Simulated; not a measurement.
# TiS2: valence-band photoemission, part 3 of 3

Wanted: projected DOS of TiS2, weighted into photoemission and X-ray emission spectra, at several levels of theory.

DFT, PBE, plane-wave PAW, default files, scalar-relativistic (the session's first sound run).

So far. Step 3 (With a Hubbard U): At this level the gap is 0.52 eV on the path. Step 5 (Another Hubbard U: Ti 7.2 eV): The path shows an indirect gap of 1.49 eV (valence top at Γ, conduction bottom at L). The least direct gap is 1.81 eV.

The database entry behind the starting cell is an old determination (1949), so it need not match the best structure at ambient conditions.

## 6. Other settings: hamiltonian.dispersion = "d3bj"

This step: DFT, PBE, plane-wave PAW, default files, scalar-relativistic; changed: hamiltonian.dispersion = "d3bj".

Some settings are changed to see whether the read-outs move.

File input.yaml:

```yaml
crystal:
  lattice:
    - [3.412, 0.0, 0.0]
    - [-1.706, 2.9548786777, 0.0]
    - [0.0, 0.0, 5.695]
  atoms:
    - { symbol: Ti, position: [0.0, 0.0, 0.0] }
    - { symbol: S, position: [0.6666666667, 0.3333333333, 0.75] }
    - { symbol: S, position: [0.3333333333, 0.6666666667, 0.25] }
kpoints:
  mp_grid: { grid: [12, 12, 6] }
scf:
  occupations: { method: fermi_dirac, width: 0.02 }
  n_extra_bands: 10
hamiltonian:
  xc: pbe
  pseudopotentials: { kind: paw }
  dispersion: d3bj
output:
  forces: true
  stress: true
  dos:
    projected: true
    de: 0.05
    e_range: [-28, 12]
    nscf_kmesh: { grid: [18, 18, 8] }
```

Command:

```bash
> dft run input.yaml --threads 2 --pin off --max-ram 4096MiB --backend cpu --events-out ev --progress --plain --runs-dir out
```

The job ended after 9 s (2 threads of Intel Xeon Platinum 8488C (Sapphire Rapids), shared host; peak memory 0.49 GiB).

This step gave:

```yaml
free_energy: -4308.8174 eV
energy_at_zero_smearing: -4308.8171 eV
smearing_term_ts: 7.07e-4 eV
fermi_energy: 7.806 eV
pressure: -2.910 GPa
zero_of_energy: Fermi level
share_of_occupied_states_in_no_projected_shell: 0.0092 of the occupied states in the window
dos_at_the_fermi_level: 0.1756 states/eV/cell
```

Maxima picked by a test of local sharpness, so broad peaks and shoulders can be missing; peaks within 0.45 eV of a curve's cut are left out. Valence peaks, by row:

| photon energy (eV) | binding energy (eV) | height (% of the maximum within 13 eV) | main shell | its share (%) |
| --- | --- | --- | --- | --- |
| 150 | 12.05 | 34.46 | S 3s | 84.47 |
| 150 | 4.3 | 49.09 | S 3p | 66.9 |
| 150 | 2.7 | 100 | S 3p | 50.7 |
| 150 | 1.6 | 51.98 | S 3p | 71.15 |
| 1254 | 12.05 | 100 | S 3s | 97.7 |
| 1254 | 4.3 | 34.53 | S 3p | 78.78 |
| 1254 | 2.7 | 54.24 | S 3p | 77.43 |
| 1254 | 1.6 | 36.19 | S 3p | 84.68 |
| 1487 | 12.05 | 100 | S 3s | 97.91 |
| 1487 | 4.3 | 29.78 | S 3p | 77.1 |
| 1487 | 2.7 | 45.94 | S 3p | 77.15 |
| 1487 | 1.6 | 30.89 | S 3p | 83.71 |
| 5950 | 12.1 | 100 | S 3s | 98.27 |
| 5950 | 4.3 | 10.87 | S 3p | 47.24 |
| 5950 | 2.7 | 13.86 | S 3p | 57.2 |

Spectra as before, but with a recipe of its own (widths, and in some runs the light), which changes peak heights and what is resolved: Gaussian 0.35 eV, Lorentzian 0.05 eV plus 0.08 times the binding energy, linear light, analyser at 30°, Fermi edge at 300 K; some photon energies differ too.

## 7. Other settings

This step: DFT, RPBE, plane-wave PAW, default files, scalar-relativistic; changed: scf.eigensolver.kind = "davidson", hamiltonian.xc = "rpbe", hamiltonian.dispersion = "d3bjatm".

input.yaml, as its differences from that of step 6:

```diff
@@ -14,6 +14,7 @@
   n_extra_bands: 10
+  eigensolver: { kind: davidson }
 hamiltonian:
-  xc: pbe
+  xc: rpbe
   pseudopotentials: { kind: paw }
-  dispersion: d3bj
+  dispersion: d3bjatm
 output:
```

Elapsed: 11 s, on 2 threads; peak memory 0.48 GiB; 19 s of CPU time.

Numbers from this step:

* free energy: -4323.8065 eV
* energy at zero smearing: -4323.8062 eV
* smearing term TS: 5.28e-4 eV
* Fermi energy: 7.914 eV
* pressure: -12.52 GPa
* DOS at the Fermi level: 0.1162 states/eV/cell

This run's widths, added to any smearing of the DOS itself: Gaussian 0.1 eV, Lorentzian 0.2 eV plus 0.03 an eV of depth. Table of intensity by binding energy, zero at the Fermi level; values in % of the maximum within 13 eV:

| binding energy (eV) | 150 eV | 1486.7 eV | 9251.7 eV |
| --- | --- | --- | --- |
| -1 | 0.868 | 0.497 | 0.178 |
| 0 | 3.63 | 1.99 | 0.505 |
| 1 | 24.3 | 12.8 | 2.97 |
| 2 | 42.8 | 22.7 | 6.14 |
| 3 | 64.6 | 28.6 | 7.25 |
| 4 | 38.6 | 21.4 | 6.76 |
| 5 | 19.6 | 11.0 | 3.97 |
| 6 | 2.10 | 1.36 | 0.648 |
| 7 | 0.987 | 0.866 | 0.577 |
| 8 | 0.742 | 0.924 | 0.762 |
| 9 | 0.793 | 1.35 | 1.24 |
| 10 | 1.28 | 2.67 | 2.60 |
| 11 | 3.98 | 9.21 | 9.17 |
| 12 | 41.4 | 98.0 | 98.0 |
| 13 | 11.0 | 28.1 | 28.6 |
| 14 | 2.28 | 5.71 | 5.81 |
| 15 | 0.783 | 1.82 | 1.82 |

Spectra as before, but with a recipe of its own (widths, and in some runs the light), which changes peak heights and what is resolved: Gaussian 0.1 eV, Lorentzian 0.2 eV plus 0.03 times the binding energy, unpolarised light, analyser at 60°, Fermi edge at 20 K; some photon energies differ too.

Side by side:

| quantity | this run | base run | difference |
| --- | --- | --- | --- |
| DOS at the Fermi level (states/eV/cell) | 0.1162 | 0.1756 | -0.0594 |

## 8. Summary of results

| Property | Result |
| --- | --- |
| least gap on the mesh and the path | under 0.05 eV or none |
| strongest listed peak within 13 eV of the zero, at 1486.7 eV | 12.1 eV binding, mostly S 3s |
| Ti 3d centre of the filled part | -3.66 eV (2.7 states an atom) |
| PBE (15 s on 2 threads) | no clear gap, highest Al Kα peak within 13 eV at 12.1 eV (S 3s) |
| +U (17 s on 2 threads) | gap 0.52 eV, highest Al Kα peak within 13 eV at 12.3 eV (S 3s) |
| PBEsol (11 s on 2 threads) | no clear gap, highest Al Kα peak within 13 eV at 12.1 eV (S 3s) |
| another hubbard u (17 s on 2 threads) | gap 1.49 eV, highest Al Kα peak within 13 eV at 12.1 eV (S 3s) |
| other settings (9 s on 2 threads) | no clear gap, highest Al Kα peak within 13 eV at 12.1 eV (S 3s) |
| other settings #2 (11 s on 2 threads) | no clear gap, highest Al Kα peak within 13 eV at 12.1 eV (S 3s) |

**Reading.** TiS2 is without a gap at the base level, and its valence spectrum changes with photon energy as the shells' cross sections do. At 1486.7 eV the valence spectrum has its highest listed peaks within 13 eV at 2.8 eV (S 3p) and 12.1 eV (S 3s). The shell named is the one with most of the intensity, cross sections included, not always the one with most states there. In the main run, from 1486.7 eV towards hard X-rays the S 3s share grows by 21 points, as its cross section falls more slowly with photon energy than those of the shells it gains on. With Hubbard U added, the gap goes from 0.00 to 0.52 eV. At 60 eV the area is led by Ti 3d (52 %), at 5414.7 eV by S 3s (86 %), since cross sections fall faster with photon energy for shells of higher angular momentum. These are Kohn–Sham levels; self-energy shifts and satellites are missing. Each run has its own recipe for the spectra (widths, photon energies, in some runs the light), so peak heights and places can differ between runs for that reason too. The run has no spin polarisation and ends without a clear gap; a semilocal functional can close a small gap by letting bands overlap.

[Logs are printed without paths, hosts, clocks, repeated set-up lines and the standing remarks that a program may print on its own settings, such as how far it seeks lower states.]

[Hosts, paths, dates, database ids (printed as entryN), source tags and the programs' standing remarks are cut or masked in the printed files.]

[Maps of the electrostatic potential energy from the program leave out the sawtooth potential of an applied field or a dipole correction, so their vacuum need not be flat; work functions include it.]

[Peak lists hold at most the 14 tallest peaks of each spectrum; further lines can be left out.]
